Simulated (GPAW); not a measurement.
A computed Se K-edge spectrum of one site in a crystal of C, S, Se and Ta. Method: GPAW, PBE, excited-electron core hole (neutral cell) in a small cell, dipole transitions, broadening that rises with energy, without spin-orbit coupling.

Energy from the lowest empty level; intensity scaled to a mean of 1 over the first 20 eV:

```csv
E (eV),intensity
-2.0,0.02
-1.4,0.08
-0.8,0.20
-0.2,0.39
0.4,0.62
1.0,0.86
1.6,1.10
2.2,1.28
2.8,1.29
3.4,1.14
4.0,0.98
4.6,0.92
5.2,0.94
5.8,0.97
6.4,0.99
7.0,0.99
7.6,1.00
8.2,1.03
8.8,1.08
9.4,1.15
10.0,1.25
10.6,1.36
11.2,1.43
11.8,1.43
12.4,1.33
13.0,1.17
13.6,1.01
14.2,0.88
14.8,0.80
15.4,0.74
16.0,0.71
16.6,0.68
17.2,0.68
17.8,0.71
18.4,0.76
19.0,0.83
19.6,0.90
20.2,0.96
20.8,1.00
21.4,1.03
22.0,1.07
22.6,1.12
23.2,1.16
23.8,1.18
24.4,1.17
25.0,1.13
25.6,1.09
26.2,1.05
26.8,1.03
27.4,1.03
```

Q: Which coordination does this site have?

A K edge sees empty p states; the first features are Se p mixed into the empty d states of the Ta neighbours, and the broad ones above probably into the cations' higher empty bands. It is atom 9 of Se on a S site in Ta2CS2, with 3 Ta at 2.62 Å (pyramidal; the defect atom itself). Its main maxima below 27 eV lie at 2.6 eV (1.30), 11.4 eV (1.44) and 23.8 eV (1.18). A near-edge spectrum doesn't fix the structure by itself; it is matched against candidates. The script folds with a Gaussian, whereas the core hole's own line is a Lorentzian, so the onset is too steep and the first peak too high. The cell shows no gap over 0.35 eV; the host's own band filling, the defect's levels or the functional may be the cause. In so small a cell the defects form an ordered array, and no site is far from one.

Run times and hardware (GPAW, PBE, Ta8C4SeS7, 20 atoms, k-mesh 3×3×3, cutoff 400 eV), all on 4 MPI ranks of AMD EPYC 9R45 (Zen 5), shared host:

| run | spectrum's k-mesh | empty bands | core hole | wall time |
| --- | --- | --- | --- | --- |
| SCF | – | – | – | 30 s |
| core-level spectrum | 4×4×4 | 196 | XCH | 2.1 min |

[Banner, clock and machine lines of the logs are left out without a mark of their own.]

[Logs are printed without paths, hosts, clocks, repeated set-up lines and the standing remarks that a program may print on its own settings, such as how far it seeks lower states.]

[Hosts, paths, dates, database ids (printed as entryN), source tags and the programs' standing remarks are cut or masked in the printed files.]

[Lists of maxima count a maximum above −3 eV only where it reaches 4 % of the highest in the window and stands out from its surroundings by 2 % of it (1.5 % where it reaches 55 %); shoulders and weaker maxima are passed over, and of the rest the first, up to two pre-edge ones and the few strongest are named.]
